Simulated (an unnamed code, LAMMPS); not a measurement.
**What do other settings change for Li+ triflate in dimethyl sulfoxide and ethyl methyl carbonate at 330 K (172 atoms)?**

Density of this cell: 1.21 g/cm³. The cell holds 172 atoms: 37 C, 31 O, 82 H, 10 S, 9 F and 3 Li. Cell: a = 12.806 Å, b = 12.806 Å, c = 12.806 Å, α = 90.0°, β = 90.0°, γ = 90.0°. 7 dimethyl sulfoxide, 5 ethyl methyl carbonate, 3 Li+, 3 triflate placed at random, at 1.21 g/cm³; overlaps pushed apart, then 10 ps at 550 K with Joung-Cheatham ions (J. Phys. Chem. B 112, 9020 (2008)); MMFF94 bonds, angles, torsions, charges and radii (Halgren, J. Comput. Chem. 17, 490 (1996)) in harmonic and 12-6 forms; charges of ions scaled by 0.8. Snapshot after 30 ps at 330 K and fixed volume.

Geometry: as built.

Reference run: Kohn-Sham DFT, PBE+D4, PAW (set soft_2), plane waves (unnamed code), cutoff 420 eV, Γ point, fixed occupations.

```
r.m.s. force component                           : 0.8354 eV/Å
pressure                                         : 0.4888 GPa
gap (highest filled to lowest empty level) : 3.785 eV
SCF cycles                                       : 10
time                                             : 13 s on 8 threads of Intel Xeon 6975P-C (Granite Rapids), shared host
```

Variants, in no order:
A. functional PBE0+D4
B. cutoff 200 eV
C. charge -1 (smearing 0.025 eV, spin polarised)
D. dispersion D3(BJ)
E. norm-conserving potentials (1320 eV)

In doubt: warnings of the run leave room for a lower electronic state (in some of the runs), so energies may not be the lowest and differences between runs may mislead.

**Question.** Rank the variants by how far their forces lie from the reference's, least first.

D, E, C, A, B.

```csv
variant,"Δ force, r.m.s. (meV/Å)",share of r.m.s. force (%)
D. dispersion D3(BJ),3.90,0.467
E. norm-conserving potentials (1320 eV),16.5,1.98
"C. charge -1 (smearing 0.025 eV, spin polarised)",142,17.0
A. functional PBE0+D4,343,41.0
B. cutoff 200 eV,602,72.0
```

[Logs are printed without paths, hosts, clocks, repeated set-up lines and the standing remarks that a program may print on its own settings, such as how far it seeks lower states.]

[Hosts, paths, dates, database ids (printed as entryN), source tags and the programs' standing remarks are cut or masked in the printed files.]

[The MMFF94 radii named for the starting cell were scaled by 0.96; in molecules described by MMFF94, hydrogen bound to N, O or S took a small fixed 12-6 site in their place.]
